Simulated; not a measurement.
# Bilayer T-MgBr2: surface electronic structure, part 3 of 3

Wanted: the bands by layer, the work function or ionisation potential, and valence spectra of bilayer T-MgBr2.

DFT, PBEsol, plane-wave PAW, default files, scalar-relativistic.

So far, gap on the k-mesh (eV): step 2 (relaxing the atoms) 4.64; step 3 (layer-resolved bands, DOS and potential) 4.64.

## (4) Field of 0.05 V/Å

A field of 0.05 V/Å is put across the sheets, as a gate would, with the atoms held; the dipole correction keeps the images out.

input.yaml

```yaml
crystal:
  lattice:
    - [3.8099999998, 0.0, 0.0]
    - [-1.9049999999, 3.2995567882, 0.0]
    - [0.0, 0.0, 24.39]
  atoms:
    - { symbol: Br, position: [0.3333333333, 0.6666666667, 0.6850466618] }
    - { symbol: Mg, position: [0.0, 0.0, 0.6235589675] }
    - { symbol: Br, position: [0.6666666667, 0.3333333333, 0.5623396993] }
    - { symbol: Br, position: [0.3333333333, 0.6666666667, 0.4376603007] }
    - { symbol: Mg, position: [0.0, 0.0, 0.3764410325] }
    - { symbol: Br, position: [0.6666666667, 0.3333333333, 0.3149533382] }
kpoints:
  mp_grid: { grid: [12, 12, 1] }
  band_path:
    path:
      - [0.3333333333333, 0.3333333333333, 0.0]
      - [0.0, 0.0, 0.0]
      - [0.5, 0.0, 0.0]
      - [0.3333333333333, 0.3333333333333, 0.0]
    npoints: 16
scf:
  occupations: { method: fermi_dirac, width: 0.02 }
  n_extra_bands: 10
hamiltonian:
  xc: pbesol
  pseudopotentials: { kind: paw }
output:
  forces: true
  write_potential: true
  volumetric_format: []
  fatbands: true
efield:
  axis: 3
  dipole_correction: true
  amplitude: 0.05
```

Started as:

```
$ dft run input.yaml --threads 4 --pin off --max-ram 11264MiB --backend cpu --events-out ev --progress --plain --runs-dir out
```

Numbers of over 12 decimals in the logs are rounded to 6 here.

Log:

```text
[...]
Crystal: 6 atoms, lattice volume = 306.614 Å³
Basis set: ecut = 420 eV, 5973 PW (Γ), exchange–correlation on 54×54×360 points (8 copies of the dense FFT grid, shifted against one another)
Bands: 34, of which v1, the nominal top of the filled ones, is band 24 counted from 1 (23 counted from 0)
Symmetry: 6 space group operations
k-points: 19 of 144 (time reversal used)
[...]
SCF iter   1: F=—  HF=-14779.439813 eV  |F-HF|=—  |Δ(HF+E_count)|=         —  Δρ=1.62e-2  dr2=1.37e0  ethr=2.99e-3  p=0.038 e·Å  D=2.25e-2 V/Å  ΔV_dip=-0.55 eV  dr2_dipole=2.46e-4  V_vac-E_F(+/−)=5.69/5.17 eV  ⟨swp⟩=1.1  Hψ=4745  notcnv=0
efield: sawtooth ramp at fractional position 0.9500 (placed from the atoms, in the widest stretch of the axis that holds none; the zero of the levels goes with the place), width 0.1000; the density the first Hamiltonian is built on has a dipole p = 0.038 e·Å; the dipole correction subtracts the counter field D = 2.25e-2 V/Å, which shifts the + side's vacuum level by -0.55 eV against the − side's; the planar-averaged density in the ramp window peaks in size at 8.8e-7 e/Å³
[...]
SCF iter   2: F=—  HF=-14779.034707 eV  |F-HF|=—  |Δ(HF+E_count)|=   4.05e-1  Δρ=7.39e-3  dr2=1.98e-1  ethr=2.85e-3  p=0.030 e·Å  D=1.79e-2 V/Å  ΔV_dip=-0.44 eV  dr2_dipole=1.14e-6  V_vac-E_F(+/−)=5.50/4.87 eV  ⟨swp⟩=3.8  Hψ=1087  notcnv=0  defer=2
[...]
SCF iter   8: F=-14779.003477 eV  HF=-14779.003477 eV  |F-HF|=2.72e-8  |Δ(HF+E_count)|=   2.23e-7  Δρ=3.32e-6  dr2=5.50e-8  ethr=2.08e-10  p=0.030 e·Å  D=1.77e-2 V/Å  ΔV_dip=-0.43 eV  dr2_dipole=1.72e-8  V_vac-E_F(+/−)=5.28/4.65 eV  ⟨swp⟩=17.3  Hψ=5709  notcnv=0
SCF 1 converged in 8 iterations: F = -14779.003477 eV  dr2 = 5.50e-8
[...]
efield: sawtooth ramp at fractional position 0.9500 (kept from the solve that this one continues, or follows in the run), width 0.1000; the density the first Hamiltonian is built on has a dipole p = 0.030 e·Å; the dipole correction subtracts the counter field D = 1.77e-2 V/Å, which shifts the + side's vacuum level by -0.43 eV against the − side's; the planar-averaged density in the ramp window peaks in size at 9.0e-7 e/Å³
SCF converged after 8 iterations
Free energy (F): -14779.003477 eV
[...]
Internal energy: -14779.003477 eV  (E = F + TS)
E sigma→0 (E₀):  -14779.003477 eV
Fermi energy:    0.130182 eV
Dipole field:    D = 0.017882 V/Å  (p = 0.030301 e·Å, saw-weighted, corrected)
Work function:   not extracted (applied field tilts the vacuum); planar V_es + V_field profile in the machine report
Levels:          The Fermi level and band energies are counted from a zero that moves with the ramp; work functions are not
[...]
--- Forces (eV/Å), atoms counted from 1 ---
  atom   1  Br    -0.00000000     0.00000000     0.03382281
  atom   2  Mg     0.00000000     0.00000000     0.06642405
  atom   3  Br    -0.00000000    -0.00000000     0.02241496
  atom   4  Br    -0.00000000     0.00000000    -0.04568988
  atom   5  Mg    -0.00000000    -0.00000000    -0.01958256
  atom   6  Br    -0.00000000    -0.00000000    -0.05743786
  max |Σ_I F_I| component: 4.85e-5 eV/Å
--- Band table (eV; the first three rows and the last of 19) ---
  k-point 0: bands = [... 20 lower, -2.3054, -2.3054, -2.1979, -2.1979, 2.4166, 3.0525, 3.6979, 3.7770, ... 6 higher]
  k-point 1: bands = [... 20 lower, -2.4413, -2.3304, -2.2222, -2.2164, 2.7320, 3.2918, 3.9942, 4.0755, ... 6 higher]
  k-point 2: bands = [... 20 lower, -2.7131, -2.4113, -2.2813, -2.2563, 3.4033, 3.7486, 4.5331, 4.6347, ... 6 higher]
  k-point 18: bands = [... 20 lower, -3.1326, -3.1140, -2.7108, -2.6926, 3.8958, 4.4520, 5.5372, 5.5599, ... 6 higher]
```

Elapsed: 24 s, on 4 threads of Arm Neoverse V1, shared host; peak memory 0.68 GiB; 94 s of CPU time.

This step gave:

* free energy: -14779.0035 eV
* Fermi energy: 0.1302 eV
* symmetry operations: 6
* gap on the k-mesh: 4.614 eV
* gap on the path: 4.614 eV
* least direct gap on the path: 4.614 eV
* valence top on path: 0 eV
* dipole of the cell along the normal: 0.03 e*A

Electronic bands along the path, in eV, zero at the valence-band maximum; v1 is the highest filled band, c1 the lowest empty one:

```
  point     v4     v3     v2     v1
      K  -0.94  -0.92  -0.51  -0.49
halfway  -0.71  -0.57  -0.41  -0.17
      Γ  -0.11  -0.11   0.00   0.00
halfway  -0.55  -0.33  -0.19  -0.16
      M  -0.69  -0.59  -0.58  -0.41
halfway  -0.91  -0.79  -0.56  -0.46
      K  -0.94  -0.92  -0.51  -0.49
```

Side by side:

```
              quantity  this run  base run  difference
gap on the k-mesh (eV)    4.6145    4.6436     -0.0292
```

## (5) Field of 0.1 V/Å

A field of 0.1 V/Å is put across the sheets, as a gate would, with the atoms held; the dipole correction keeps the images out.

input.yaml: that of step 4 with these lines changed.

```diff
@@ -35,2 +35,2 @@
   dipole_correction: true
-  amplitude: 0.05
+  amplitude: 0.1
```

Log:

```text
[...]
Crystal: 6 atoms, lattice volume = 306.614 Å³
Basis set: ecut = 420 eV, 5973 PW (Γ), exchange–correlation on 54×54×360 points (8 copies of the dense FFT grid, shifted against one another)
Bands: 34, of which v1, the nominal top of the filled ones, is band 24 counted from 1 (23 counted from 0)
Symmetry: 6 space group operations
k-points: 19 of 144 (time reversal used)
[...]
SCF iter   8: F=-14779.005735 eV  HF=-14779.005735 eV  |F-HF|=1.43e-9  |Δ(HF+E_count)|=   3.11e-7  Δρ=1.53e-6  dr2=1.63e-8  ethr=2.08e-10  p=0.060 e·Å  D=3.55e-2 V/Å  ΔV_dip=-0.87 eV  dr2_dipole=1.38e-9  V_vac-E_F(+/−)=5.58/4.31 eV  ⟨swp⟩=21.6  Hψ=5852  notcnv=0
the search or the solves at the SCF's close seem to have found levels that the self-consistency loop had missed (the run counts 1). By its estimate they hold under 1e-12 electrons; where the run keeps them, the occupations were computed again with them
SCF 1 converged in 8 iterations: F = -14779.005735 eV  dr2 = 1.63e-8
[...]
SCF converged after 8 iterations
Free energy (F): -14779.005735 eV
[...]
Internal energy: -14779.005735 eV  (E = F + TS)
E sigma→0 (E₀):  -14779.005735 eV
Fermi energy:    0.140520 eV
Dipole field:    D = 0.035575 V/Å  (p = 0.060281 e·Å, saw-weighted, corrected)
Work function:   not extracted (applied field tilts the vacuum); planar V_es + V_field profile in the machine report
[...]
--- Forces (eV/Å), atoms counted from 1 ---
  atom   1  Br     0.00000000     0.00000000     0.02241376
  atom   2  Mg     0.00000000     0.00000000     0.08953922
  atom   3  Br     0.00000000    -0.00000000     0.01077630
  atom   4  Br     0.00000000     0.00000000    -0.05699870
  atom   5  Mg     0.00000000    -0.00000000     0.00358259
  atom   6  Br    -0.00000000    -0.00000000    -0.06932931
  max |Σ_I F_I| component: 1.61e-5 eV/Å
--- Band table (eV; the first three rows and the last of 19) ---
  k-point 0: bands = [... 20 lower, -2.3416, -2.3026, -2.1552, -2.1552, 2.4044, 3.0585, 3.6605, 3.8175, ... 6 higher]
  k-point 1: bands = [... 20 lower, -2.4118, -2.3656, -2.2118, -2.1758, 2.7179, 3.2998, 3.9552, 4.1164, ... 6 higher]
  k-point 2: bands = [... 20 lower, -2.7088, -2.4438, -2.2479, -2.2446, 3.3813, 3.7642, 4.4809, 4.6758, ... 6 higher]
  k-point 18: bands = [... 20 lower, -3.1541, -3.1172, -2.7069, -2.6707, 3.8856, 4.4613, 5.5175, 5.5621, ... 6 higher]
```

Elapsed: 24 s, on 4 threads; peak memory 0.68 GiB.

Numbers from this step:

```
free energy                         : -14779.0057 eV
Fermi energy                        : 0.1405 eV
gap on the k-mesh                   : 4.560 eV
gap on the path                     : 4.560 eV
least direct gap on the path        : 4.560 eV
dipole of the cell along the normal : 0.06 e*A
```

Electronic bands along the path, in eV, zero at the valence-band maximum; v1 is the highest filled band, c1 the lowest empty one:

```csv
point,v4,v3,v2,v1
K,-1.00,-0.96,-0.55,-0.52
halfway,-0.75,-0.59,-0.46,-0.19
Γ,-0.19,-0.15,0.00,0.00
halfway,-0.59,-0.41,-0.20,-0.19
M,-0.76,-0.65,-0.60,-0.42
halfway,-0.96,-0.84,-0.59,-0.48
K,-1.00,-0.96,-0.55,-0.52
```

The two runs compared:

| quantity | this run | base run | difference |
| --- | --- | --- | --- |
| gap on the k-mesh (eV) | 4.5596 | 4.6436 | -0.0840 |

One result that differs is the gap on the k-mesh, 4.56 eV against 4.64 eV.

## (6) Field of 0.2 V/Å

A field of 0.2 V/Å is put across the sheets, as a gate would, with the atoms held; the dipole correction keeps the images out.

input.yaml: that of step 5 with these lines changed.

```diff
@@ -35,2 +35,2 @@
   dipole_correction: true
-  amplitude: 0.1
+  amplitude: 0.2
```

Log:

```text
[...]
Crystal: 6 atoms, lattice volume = 306.614 Å³
Basis set: ecut = 420 eV, 5973 PW (Γ), exchange–correlation on 54×54×360 points (8 copies of the dense FFT grid, shifted against one another)
Bands: 34, of which v1, the nominal top of the filled ones, is band 24 counted from 1 (23 counted from 0)
Symmetry: 6 space group operations
k-points: 19 of 144 (time reversal used)
[...]
SCF iter   8: F=-14779.014770 eV  HF=-14779.014770 eV  |F-HF|=2.99e-9  |Δ(HF+E_count)|=   1.55e-7  Δρ=1.31e-6  dr2=9.50e-9  ethr=2.08e-10  p=0.120 e·Å  D=7.11e-2 V/Å  ΔV_dip=-1.73 eV  dr2_dipole=7.08e-11  V_vac-E_F(+/−)=6.16/3.62 eV  ⟨swp⟩=22.9  Hψ=5945  notcnv=0
SCF 1 converged in 8 iterations: F = -14779.014770 eV  dr2 = 9.50e-9
[...]
SCF converged after 8 iterations
Free energy (F): -14779.014770 eV
[...]
Internal energy: -14779.014770 eV  (E = F + TS)
E sigma→0 (E₀):  -14779.014770 eV
Fermi energy:    0.162711 eV
Dipole field:    D = 0.071101 V/Å  (p = 0.120478 e·Å, saw-weighted, corrected)
Work function:   not extracted (applied field tilts the vacuum); planar V_es + V_field profile in the machine report
[...]
--- Forces (eV/Å), atoms counted from 1 ---
  atom   1  Br     0.00000000     0.00000000    -0.00018863
  atom   2  Mg     0.00000000    -0.00000000     0.13609813
  atom   3  Br     0.00000000    -0.00000000    -0.01298819
  atom   4  Br     0.00000000     0.00000000    -0.07932382
  atom   5  Mg     0.00000000    -0.00000000     0.04998262
  atom   6  Br    -0.00000000    -0.00000000    -0.09358045
  max |Σ_I F_I| component: 3.35e-7 eV/Å
--- Band table (eV; the first three rows and the last of 19) ---
  k-point 0: bands = [... 20 lower, -2.3918, -2.2777, -2.0602, -2.0602, 2.3579, 3.0786, 3.5901, 3.8996, ... 6 higher]
  k-point 1: bands = [... 20 lower, -2.4263, -2.3399, -2.1718, -2.0832, 2.6644, 3.3262, 3.8798, 4.1943, ... 6 higher]
  k-point 2: bands = [... 20 lower, -2.6860, -2.5116, -2.2164, -2.1567, 3.3056, 3.8110, 4.3448, 4.6373, ... 6 higher]
  k-point 18: bands = [... 20 lower, -3.2160, -3.1422, -2.6793, -2.6071, 3.8476, 4.4952, 5.4639, 5.5480, ... 6 higher]
```

Elapsed: 24 s, on 4 threads; peak memory 0.68 GiB; 95 s of CPU time.

This step gave:

```
free energy                         : -14779.0148 eV
Fermi energy                        : 0.1627 eV
gap on the k-mesh                   : 4.418 eV
gap on the path                     : 4.418 eV
least direct gap on the path        : 4.418 eV
dipole of the cell along the normal : 0.12 e*A
```

The electronic bands at the labelled points (eV, zero at the valence-band maximum; v1 is the highest filled band, c1 the lowest empty one):

```csv
point,v4,v3,v2,v1
K,-1.16,-1.08,-0.62,-0.55
halfway,-0.84,-0.60,-0.56,-0.23
Γ,-0.33,-0.22,0.00,0.00
halfway,-0.71,-0.57,-0.25,-0.21
M,-0.91,-0.81,-0.61,-0.44
halfway,-1.08,-0.98,-0.65,-0.51
K,-1.16,-1.08,-0.62,-0.55
```

Side by side:

```
              quantity  this run  base run  difference
gap on the k-mesh (eV)    4.4181    4.6436      -0.226
```

The two runs differ clearly in the gap on the k-mesh: 4.42 eV against 4.64 eV.

## (7) Field of 0.3 V/Å

A field of 0.3 V/Å is put across the sheets, as a gate would, with the atoms held; the dipole correction keeps the images out.

input.yaml: that of step 6 with these lines changed.

```diff
@@ -35,2 +35,2 @@
   dipole_correction: true
-  amplitude: 0.2
+  amplitude: 0.3
```

Log:

```text
[...]
Crystal: 6 atoms, lattice volume = 306.614 Å³
Basis set: ecut = 420 eV, 5973 PW (Γ), exchange–correlation on 54×54×360 points (8 copies of the dense FFT grid, shifted against one another)
Bands: 34, of which v1, the nominal top of the filled ones, is band 24 counted from 1 (23 counted from 0)
Symmetry: 6 space group operations
k-points: 19 of 144 (time reversal used)
[...]
SCF iter   8: F=-14779.029830 eV  HF=-14779.029830 eV  |F-HF|=6.33e-9  |Δ(HF+E_count)|=   1.36e-7  Δρ=1.38e-6  dr2=7.44e-9  ethr=2.08e-10  p=0.181 e·Å  D=1.07e-1 V/Å  ΔV_dip=-2.60 eV  dr2_dipole=6.97e-12  V_vac-E_F(+/−)=6.75/2.95 eV  ⟨swp⟩=23.7  Hψ=5979  notcnv=0
SCF 1 converged in 8 iterations: F = -14779.029830 eV  dr2 = 7.44e-9
[...]
SCF converged after 8 iterations
Free energy (F): -14779.029830 eV
[...]
Internal energy: -14779.029830 eV  (E = F + TS)
E sigma→0 (E₀):  -14779.029830 eV
Fermi energy:    0.176445 eV
Dipole field:    D = 0.106664 V/Å  (p = 0.180737 e·Å, saw-weighted, corrected)
Work function:   not extracted (applied field tilts the vacuum); planar V_es + V_field profile in the machine report
[...]
--- Forces (eV/Å), atoms counted from 1 ---
  atom   1  Br    -0.00000000     0.00000000    -0.02224861
  atom   2  Mg     0.00000000    -0.00000000     0.18270906
  atom   3  Br     0.00000000    -0.00000000    -0.03722865
  atom   4  Br     0.00000000     0.00000000    -0.10115905
  atom   5  Mg     0.00000000    -0.00000000     0.09631837
  atom   6  Br     0.00000000    -0.00000000    -0.11838539
  max |Σ_I F_I| component: 5.72e-6 eV/Å
--- Band table (eV; the first three rows and the last of 19) ---
  k-point 0: bands = [... 20 lower, -2.3561, -2.2389, -1.9600, -1.9600, 2.2864, 3.0986, 3.5300, 3.8340, ... 6 higher]
  k-point 1: bands = [... 20 lower, -2.4144, -2.2654, -2.1097, -1.9851, 2.5836, 3.3524, 3.8077, 3.9490, ... 6 higher]
  k-point 2: bands = [... 20 lower, -2.6383, -2.5441, -2.1692, -2.0621, 3.1999, 3.8507, 4.1293, 4.4574, ... 6 higher]
  k-point 18: bands = [... 20 lower, -3.2934, -3.1827, -2.6345, -2.5267, 3.7918, 4.5442, 5.3950, 5.5117, ... 6 higher]
```

It took 24 s on 4 threads; peak memory 0.67 GiB.

This step gave:

```yaml
free_energy: -14779.0298 eV
fermi_energy: 0.1764 eV
gap_on_the_k_mesh: 4.246 eV
gap_on_the_path: 4.246 eV
least_direct_gap_on_the_path: 4.246 eV
dipole_of_the_cell_along_the_normal: 0.181 e*A
```

Electronic bands along the path, in eV, zero at the valence-band maximum; v1 is the highest filled band, c1 the lowest empty one:

| point | v4 | v3 | v2 | v1 |
| --- | --- | --- | --- | --- |
| K | -1.33 | -1.22 | -0.67 | -0.57 |
| halfway | -0.95 | -0.66 | -0.61 | -0.27 |
| Γ | -0.40 | -0.28 | 0.00 | 0.00 |
| halfway | -0.83 | -0.72 | -0.29 | -0.22 |
| M | -1.03 | -0.97 | -0.63 | -0.45 |
| halfway | -1.20 | -1.13 | -0.69 | -0.53 |
| K | -1.33 | -1.22 | -0.67 | -0.57 |

The two runs compared:

```
              quantity  this run  base run  difference
gap on the k-mesh (eV)    4.2464    4.6436      -0.397
```

One result that differs is the gap on the k-mesh, 4.25 eV against 4.64 eV.

## (8) Field of 0.4 V/Å

A field of 0.4 V/Å is put across the sheets, as a gate would, with the atoms held; the dipole correction keeps the images out.

input.yaml: that of step 7 with these lines changed.

```diff
@@ -35,2 +35,2 @@
   dipole_correction: true
-  amplitude: 0.3
+  amplitude: 0.4
```

Log:

```text
[...]
Crystal: 6 atoms, lattice volume = 306.614 Å³
Basis set: ecut = 420 eV, 5973 PW (Γ), exchange–correlation on 54×54×360 points (8 copies of the dense FFT grid, shifted against one another)
Bands: 34, of which v1, the nominal top of the filled ones, is band 24 counted from 1 (23 counted from 0)
Symmetry: 6 space group operations
k-points: 19 of 144 (time reversal used)
[...]
SCF iter   8: F=-14779.050919 eV  HF=-14779.050919 eV  |F-HF|=5.90e-9  |Δ(HF+E_count)|=   1.23e-7  Δρ=1.69e-6  dr2=1.71e-8  ethr=2.08e-10  p=0.241 e·Å  D=1.42e-1 V/Å  ΔV_dip=-3.47 eV  dr2_dipole=1.28e-12  V_vac-E_F(+/−)=7.35/2.28 eV  ⟨swp⟩=24.8  Hψ=6385  notcnv=0
SCF 1 converged in 8 iterations: F = -14779.050919 eV  dr2 = 1.71e-8
[...]
SCF converged after 8 iterations
Free energy (F): -14779.050919 eV
[...]
Internal energy: -14779.050919 eV  (E = F + TS)
E sigma→0 (E₀):  -14779.050919 eV
Fermi energy:    0.181092 eV
Dipole field:    D = 0.142254 V/Å  (p = 0.241043 e·Å, saw-weighted, corrected)
Work function:   not extracted (applied field tilts the vacuum); planar V_es + V_field profile in the machine report
[...]
--- Forces (eV/Å), atoms counted from 1 ---
  atom   1  Br     0.00000000     0.00000000    -0.04367636
  atom   2  Mg     0.00000000    -0.00000000     0.22924138
  atom   3  Br     0.00000000    -0.00000000    -0.06188397
  atom   4  Br     0.00000000     0.00000000    -0.12256446
  atom   5  Mg     0.00000000    -0.00000000     0.14265548
  atom   6  Br     0.00000000    -0.00000000    -0.14376274
  max |Σ_I F_I| component: 9.34e-6 eV/Å
--- Band table (eV; the first three rows and the last of 19) ---
  k-point 0: bands = [... 20 lower, -2.2964, -2.1891, -1.8569, -1.8569, 2.1934, 3.0926, 3.4572, 3.4882, ... 6 higher]
  k-point 1: bands = [... 20 lower, -2.3583, -2.1912, -2.0313, -1.8838, 2.4787, 3.3293, 3.5968, 3.7702, ... 6 higher]
  k-point 2: bands = [... 20 lower, -2.5689, -2.5091, -2.1109, -1.9641, 3.0636, 3.7341, 3.9827, 4.3443, ... 6 higher]
  k-point 18: bands = [... 20 lower, -3.3781, -3.2308, -2.5800, -2.4372, 3.7242, 4.6022, 5.3145, 5.4574, ... 6 higher]
```

Elapsed: 25 s, on 4 threads; peak memory 0.68 GiB.

Numbers from this step:

```
free energy                         : -14779.0509 eV
Fermi energy                        : 0.1811 eV
gap on the k-mesh                   : 4.050 eV
gap on the path                     : 4.050 eV
least direct gap on the path        : 4.050 eV
dipole of the cell along the normal : 0.241 e*A
```

The electronic bands at the labelled points (eV, zero at the valence-band maximum; v1 is the highest filled band, c1 the lowest empty one):

```csv
point,v4,v3,v2,v1
K,-1.52,-1.37,-0.72,-0.58
halfway,-1.09,-0.74,-0.61,-0.29
Γ,-0.44,-0.33,0.00,0.00
halfway,-0.94,-0.83,-0.33,-0.22
M,-1.13,-1.11,-0.64,-0.46
halfway,-1.33,-1.26,-0.72,-0.55
K,-1.52,-1.37,-0.72,-0.58
```

Side by side:

| quantity | this run | base run | difference |
| --- | --- | --- | --- |
| gap on the k-mesh (eV) | 4.0504 | 4.6436 | -0.593 |

One result that differs is the gap on the k-mesh, 4.05 eV against 4.64 eV.

## (9) Outcome

| Property | Result |
| --- | --- |
| ionisation potential | 7.34 eV |
| electron affinity (Kohn–Sham) | 2.69 eV |

**Reading.** The valence top of bilayer T-MgBr2 lies 7.34 eV below the vacuum and the lowest empty level 2.69 eV. The gap on the path is nearly direct (the least direct gap, at Γ, is within 0.03 eV). At 21.2 eV the valence spectrum has its highest listed peaks within 10.8 eV at 0.5 eV (Br 4p) and 2.9 eV (Br 4p). At 1486.7 eV the valence spectrum has its highest listed peaks within 13 eV at 0.5 eV (Br 4p) and 2.9 eV (Br 4p). The shell named is the one with most of the intensity, cross sections included, not always the one with most states there. In the main run, from 1486.7 eV towards hard X-rays the Br 4s share grows by 25 points, as its cross section falls more slowly with photon energy than those of the shells it gains on. With a field of 0.4 V/Å along the normal, the gap moves from 4.64 to 4.05 eV. The in-plane lattice is the parent's, not this functional's own, and band edges are sensitive to such strain. The affinity uses the Kohn–Sham gap, which is too small, so the true affinity is lower and the true ionisation potential usually higher.

[Logs are printed without paths, hosts, clocks, repeated set-up lines and the standing remarks that a program may print on its own settings, such as how far it seeks lower states.]

[Hosts, paths, dates, database ids (printed as entryN), source tags and the programs' standing remarks are cut or masked in the printed files.]

[Maps of the electrostatic potential energy from the program leave out the sawtooth potential of an applied field or a dipole correction, so their vacuum need not be flat; work functions include it.]
